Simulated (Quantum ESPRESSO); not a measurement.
# FeAgO2: parallel and opposed starts

Aim: find out which collinear order of FeAgO2 costs least.

Program: Quantum ESPRESSO 7.5. Level of theory: PBE with U = 4.5 eV on Fe d (ortho-atomic projectors); plane waves with GBRV 1.5 PBE potentials, no spin-orbit coupling. Results are calculated unless marked as measured.

### Step 1. The structure

Symmetry: R-3m, No. 166, trigonal system. The conventional cell has a = 3.039 Å, b = 3.039 Å, c = 18.590 Å, α = 90.00°, β = 90.00°, γ = 120.00°. Nearest to Fe lie 6 O at 2.04 Å. Ag has 2 O at 2.07 Å nearest. Nearest to O lie 3 Fe at 2.04 Å and 1 Ag at 2.07 Å. Farther neighbours and most contacts between anions are not listed.

The cell comes from the Crystallography Open Database.

### Step 2. Start 1: ferro +

The signs are those of the starting moments on the seeded atoms, the atoms that are given a moment.

Contents of pw.in:

```
&CONTROL
  calculation = 'scf'
  prefix = 'pwscf'
  outdir = './tmp'
  pseudo_dir = './pseudo'
  disk_io = 'nowf'
/
&SYSTEM
  ibrav = 0
  celldm(1) = 8
  nat = 4
  ntyp = 3
  ecutwfc = 40
  ecutrho = 280
  nbnd = 34
  occupations = 'smearing'
  smearing = 'fd'
  degauss = 0.00367493
  nspin = 2
  starting_magnetization(1) = 0.25
  starting_magnetization(2) = 0
  starting_magnetization(3) = 0
/
&ELECTRONS
  conv_thr = 8d-09
  electron_maxstep = 150
  mixing_beta = 0.3
/
ATOMIC_SPECIES
Fe     55.8450 fe_pbe_v1.5.uspp.F.UPF
Ag    107.8682 ag_pbe_v1.4.uspp.F.UPF
O      15.9990 o_pbe_v1.2.uspp.F.UPF
CELL_PARAMETERS alat
   0.3589416665844    0.2072350678147    1.4637503607076
  -0.3589416665844    0.2072350678147    1.4637503607076
   0.0000000000000   -0.4144701356531    1.4637503607076
ATOMIC_POSITIONS crystal
Fe      0.5000000000    0.5000000000    0.5000000000
Ag      0.0000000000    0.0000000000    0.0000000000
O       0.1112000000    0.1112000000    0.1112000000
O       0.8888000000    0.8888000000    0.8888000000
K_POINTS automatic
10 10 10 0 0 0
HUBBARD {ortho-atomic}
U Fe-3d 4.5000
```

The run is started by

```sh
> OMP_NUM_THREADS=1 mpirun -n 4 pw.x -nk 4 -in pw.in > pw.out
```

Log:

```text
Program PWSCF v.7.5 starts

     Message from routine setup:
     using ibrav=0 with symmetry is DISCOURAGED, use correct ibrav instead

     K-points division:     npool     =       4
     Subspace diagonalization in iterative solution of the eigenvalue problem:

     G-vector sticks info
     --------------------
     sticks:   dense  smooth     PW     G-vecs:    dense   smooth      PW
     Sum        1513     865    303                26475    11465    2337

     Using Slab Decomposition

     bravais-lattice index     =            0
     lattice parameter (alat)  =       8.0000  a.u.
     unit-cell volume          =     334.4840 (a.u.)^3
     number of atoms/cell      =            4
     number of atomic types    =            3
     number of electrons       =        47.00
     number of Kohn-Sham states=           34
     kinetic-energy cutoff     =      40.0000  Ry
     charge density cutoff     =     280.0000  Ry
     scf convergence threshold =      8.0E-09
     mixing beta               =       0.3000
     number of iterations used =            8  plain     mixing
     Exchange-correlation= SLA  PW   PBE  PBE
                           (   1   4   3   4   0   0   0)
     Hubbard projectors: ortho-atomic
     Hubbard parameters of DFT+U (Dudarev formulation) in eV:
     U(Fe-3d) =  4.5000

     Internal variables: lda_plus_u =T, lda_plus_u_kind = 0

     Internal variables: orbital_resolved =F, hub_pot_fix =F, apply_U = F

     celldm(1)=   8.000000  celldm(2)=   0.000000  celldm(3)=   0.000000
     celldm(4)=   0.000000  celldm(5)=   0.000000  celldm(6)=   0.000000

     crystal axes: (cart. coord. in units of alat)
               a(1) = (   0.358942   0.207235   1.463750 )
               a(2) = (  -0.358942   0.207235   1.463750 )
               a(3) = (   0.000000  -0.414470   1.463750 )

     reciprocal axes: (cart. coord. in units 2 pi/alat)
               b(1) = (  1.392984  0.804240  0.227726 )
               b(2) = ( -1.392984  0.804240  0.227726 )
               b(3) = (  0.000000 -1.608479  0.227726 )

     PseudoPot. # 1 for Fe read from file:
     fe_pbe_v1.5.uspp.F.UPF
     Pseudo is Ultrasoft + core correction, Zval = 16.0
     Generated by new atomic code, or converted to UPF format
     Using radial grid of  861 points,  6 beta functions with:
                l(1) =   0
                l(2) =   0
                l(3) =   1
                l(4) =   1
                l(5) =   2
                l(6) =   2
     Q(r) pseudized with  8 coefficients,  rinner =    1.000   1.000   1.000
                                                       1.000   1.000

     PseudoPot. # 2 for Ag read from file:
     ag_pbe_v1.4.uspp.F.UPF
     Pseudo is Ultrasoft + core correction, Zval = 19.0
     Generated by new atomic code, or converted to UPF format
     Using radial grid of  887 points,  6 beta functions with:
                l(1) =   0
                l(2) =   0
                l(3) =   1
                l(4) =   1
                l(5) =   2
                l(6) =   2
     Q(r) pseudized with  6 coefficients,  rinner =    1.300   1.300   1.300
                                                       1.300   1.300

     PseudoPot. # 3 for O  read from file:
     o_pbe_v1.2.uspp.F.UPF
     Pseudo is Ultrasoft + core correction, Zval =  6.0
     Generated by new atomic code, or converted to UPF format
     Using radial grid of  737 points,  5 beta functions with:
                l(1) =   0
                l(2) =   0
                l(3) =   1
                l(4) =   1
                l(5) =   2
     Q(r) pseudized with  8 coefficients,  rinner =    0.900   0.900   0.900
                                                       0.900   0.900

     atomic species   valence    mass     pseudopotential
     Fe               16.00    55.84500     Fe( 1.00)
     Ag               19.00   107.86820     Ag( 1.00)
     O                 6.00    15.99900     O ( 1.00)

     Starting magnetic structure
     atomic species   magnetization
     Fe              0.250
     Ag              0.000
     O               0.000

     12 Sym. Ops., with inversion, found

   Cartesian axes

     site n.     atom                  positions (alat units)
         1        Fe     tau(   1) = (   0.0000000  -0.0000000   2.1956255  )
         2        Ag     tau(   2) = (   0.0000000   0.0000000   0.0000000  )
         3        O      tau(   3) = (  -0.0000000  -0.0000000   0.4883071  )
         4        O      tau(   4) = (  -0.0000000  -0.0000000   3.9029440  )

     number of k points=   116  Fermi-Dirac smearing, width (Ry)=  0.0037

     Number of k-points >= 100: set verbosity='high' to print them.

     Dense  grid:    26475 G-vectors     FFT dimensions: (  72,  72,  72)

     Smooth grid:    11465 G-vectors     FFT dimensions: (  50,  50,  50)

     Check: negative core charge=   -0.000025
     Generating pointlists ...
     new r_m :   0.1983 (alat units)  1.5864 (a.u.) for type    1
     new r_m :   0.2014 (alat units)  1.6114 (a.u.) for type    2
     new r_m :   0.1983 (alat units)  1.5864 (a.u.) for type    3

     Initial potential from superposition of free atoms

     starting charge      45.4999, renormalised to      47.0000

     STARTING HUBBARD OCCUPATIONS:

     =================== HUBBARD OCCUPATIONS ===================
     ------------------------ ATOM    1 ------------------------
     Tr[ns(  1)] (up, down, total) =   5.00000  0.00000  5.00000
     Atomic magnetic moment for atom   1 =   5.00000
     [... lines left out ...]
     Number of occupied Hubbard levels =    5.0000

     Atomic wfc used for Hubbard projectors are orthogonalized

     Starting wfcs are   34 randomized atomic wfcs

     Self-consistent Calculation

     iteration #  1     ecut=    40.00 Ry     beta= 0.30
     Davidson diagonalization with overlap
     ethr =  1.00E-02,  avg # of iterations =  5.4

     =================== HUBBARD OCCUPATIONS ===================
     ------------------------ ATOM    1 ------------------------
     Tr[ns(  1)] (up, down, total) =   4.95996  4.67325  9.63321
     Atomic magnetic moment for atom   1 =   0.28671
     [... lines left out ...]
     Number of occupied Hubbard levels =    9.6332

     total energy              =    -593.67515560 Ry
     estimated scf accuracy    <      39.54441009 Ry

     total magnetization       =     0.34 Bohr mag/cell
     absolute magnetization    =     0.70 Bohr mag/cell

     iteration #  2     ecut=    40.00 Ry     beta= 0.30
     Davidson diagonalization with overlap
     ethr =  1.00E-02,  avg # of iterations =  4.1

     total energy              =    -606.12353429 Ry
     estimated scf accuracy    <      93.30890494 Ry

     total magnetization       =     0.10 Bohr mag/cell
     absolute magnetization    =     0.15 Bohr mag/cell

     iteration #  3     ecut=    40.00 Ry     beta= 0.30
     Davidson diagonalization with overlap
     ethr =  1.00E-02,  avg # of iterations =  4.2

     total energy              =    -609.80501085 Ry
     estimated scf accuracy    <       8.57268317 Ry

     total magnetization       =     3.00 Bohr mag/cell
     absolute magnetization    =     3.12 Bohr mag/cell

     [... further iterations left out ...]

     iteration # 17     ecut=    40.00 Ry     beta= 0.30
     Davidson diagonalization with overlap
     ethr =  1.78E-09,  avg # of iterations =  2.0

     total energy              =    -610.40013750 Ry
     estimated scf accuracy    <       0.00000032 Ry

     total magnetization       =     5.00 Bohr mag/cell
     absolute magnetization    =     5.00 Bohr mag/cell

     iteration # 18     ecut=    40.00 Ry     beta= 0.30
     Davidson diagonalization with overlap
     ethr =  6.70E-10,  avg # of iterations =  2.0

     total energy              =    -610.40013753 Ry
     estimated scf accuracy    <       0.00000020 Ry

     total magnetization       =     5.00 Bohr mag/cell
     absolute magnetization    =     5.00 Bohr mag/cell

     iteration # 19     ecut=    40.00 Ry     beta= 0.30
     Davidson diagonalization with overlap
     ethr =  4.16E-10,  avg # of iterations =  1.6

     total energy              =    -610.40013759 Ry
     estimated scf accuracy    <       0.00000001 Ry

     total magnetization       =     5.00 Bohr mag/cell
     absolute magnetization    =     5.00 Bohr mag/cell

     iteration # 20     ecut=    40.00 Ry     beta= 0.30
     Davidson diagonalization with overlap
     ethr =  2.20E-11,  avg # of iterations =  2.0

     Magnetic moment per site  (integrated on atomic sphere of radius R)
     atom   1 (R=0.198)  charge= 13.0711  magn=  4.0003
     atom   2 (R=0.201)  charge= 15.3706  magn=  0.0361
     atom   3 (R=0.198)  charge=  5.5939  magn=  0.2791
     atom   4 (R=0.198)  charge=  5.5939  magn=  0.2791

     End of self-consistent calculation

     =================== HUBBARD OCCUPATIONS ===================
     ------------------------ ATOM    1 ------------------------
     Tr[ns(  1)] (up, down, total) =   4.98113  0.70685  5.68798
     Atomic magnetic moment for atom   1 =   4.27429
     [... lines left out ...]
     Number of occupied Hubbard levels =    5.6880

     Number of k-points >= 100: set verbosity='high' to print the bands.

     the Fermi energy is    12.3163 ev

!    total energy              =    -610.40013762 Ry
     estimated scf accuracy    <          7.2E-10 Ry
     smearing contrib. (-TS)   =      -0.00000002 Ry
     internal energy E=F+TS    =    -610.40013760 Ry

     The total energy is F=E-TS. E is the sum of the following terms:
     one-electron contribution =    -318.16225840 Ry
     hartree contribution      =     180.58834887 Ry
     xc contribution           =     -72.84977344 Ry
     ewald contribution        =    -400.07170684 Ry
     Hubbard energy            =       0.09525221 Ry

     total magnetization       =     5.00 Bohr mag/cell
     absolute magnetization    =     5.00 Bohr mag/cell

     convergence has been achieved in  20 iterations

=------------------------------------------------------------------------------=
   JOB DONE.
=------------------------------------------------------------------------------=
```

It took 4.2 min on 4 MPI ranks of Arm Neoverse V2, shared host; peak memory 0.73 GiB; 17 min of CPU time.

Spin moment in the atom's sphere by atom:

```csv
atom,spin moment in the atom's sphere (μB)
Fe1,4.00
Ag2,0.04
O3,0.28
O4,0.28
```

Read from the output:

| Property | Result |
| --- | --- |
| smearing term TS | 2.82e-7 eV |
| magnetization | 5 μB |
| absolute magnetization | 5.003 μB |
| final state | ferromagnetic |

Spin density in the ac plane of the conventional cell at fractional y = 0.000, with atoms of Fe and Ag and O within 0.2 Å of it.

Ten even steps from '0' (0.00 × 1e0 e/Å³) to '9' (5.75 × 1e0 e/Å³), each cell a mean:
```
00000000000000
00000000000000
00000000000000
00000000000000
00000000000000
00000000000000
00000000000000
00000000000000
00000000000000
00000000000000
00000000000000
97300000000138
64100000000025
00000000000000
00000000000000
00000000000000
00000000000000
00000000000000
00000000000000
00000000000000
00000000000000
00000000000000
00000000000000
00000000000000
```
Columns run along a (3.0 Å), rows up along c (18.6 Å), edges of the conventional cell, whose origin can differ from the input's. Atoms in or near the plane, at fractional coordinates: Fe at (0.00, 0.50), Ag at (0.00, 0.00), O at (0.00, 0.11), O at (0.00, 0.89).

Valence density in the ac plane of the conventional cell at fractional y = 0.000, with atoms of Fe and Ag and O within 0.2 Å of it. It is the smooth field of the valence electrons, not physical close to the nuclei.

Values in e/Å³, 24 rows by 14 columns, each cell a mean:
```
 8  8  5  2  1  0  0  0  0  0  1  3  6  8
 1  1  1  0  0  0  0  0  0  0  0  0  1  1
 6  5  3  1  0  0  0  0  0  0  1  2  4  6
 2  1  1  1  0  0  0  0  0  0  0  1  1  1
 0  0  0  0  0  0  1  1  0  0  0  0  0  0
 0  0  0  0  0  0  0  0  0  0  0  0  0  0
 0  0  0  0  0  0  0  0  0  0  0  0  0  0
 0  0  0  0  0  1  1  1  1  1  0  0  0  0
 0  0  0  0  0  0  1  1  1  0  0  0  0  0
 0  0  0  0  0  0  0  0  0  0  0  0  0  0
 0  0  0  0  0  0  0  0  0  0  0  0  0  0
14 13  6  1  0  0  0  0  0  0  1  2  8 14
11  9  4  1  0  0  0  0  0  0  0  1  5 10
 0  0  0  0  0  0  0  0  0  0  0  0  0  0
 0  0  0  0  0  0  0  0  0  0  0  0  0  0
 0  0  0  0  0  1  1  1  1  1  0  0  0  0
 0  0  0  0  0  0  1  1  1  0  0  0  0  0
 0  0  0  0  0  0  0  0  0  0  0  0  0  0
 0  0  0  0  0  0  0  1  0  0  0  0  0  0
 0  0  0  0  0  0  1  1  0  0  0  0  0  0
 3  2  1  1  0  0  0  0  0  0  0  1  2  2
 5  5  3  1  0  0  0  0  0  0  1  1  3  5
 1  1  1  0  0  0  0  0  0  0  0  0  1  1
 9 10  7  3  1  0  0  0  0  0  1  4  8 10
```
Columns run along a (3.0 Å), rows up along c (18.6 Å), edges of the conventional cell, whose origin can differ from the input's. Atoms in or near the plane, at fractional coordinates: Fe at (0.00, 0.50), Ag at (0.00, 0.00), O at (0.00, 0.11), O at (0.00, 0.89).

(Part 1 of 2 ends here.)

[Logs and program files are shortened in this print: banners, set-up blocks, solver, clock and traceback lines can be left out without a mark of their own.]

[Logs are printed without paths, hosts, clocks, repeated set-up lines and the standing remarks that a program may print on its own settings, such as how far it seeks lower states.]

[Hosts, paths, dates, database ids (printed as entryN), source tags and the programs' standing remarks are cut or masked in the printed files.]

[Where a cell is said to come from a database of computed structures, the database is the Materials Project.]
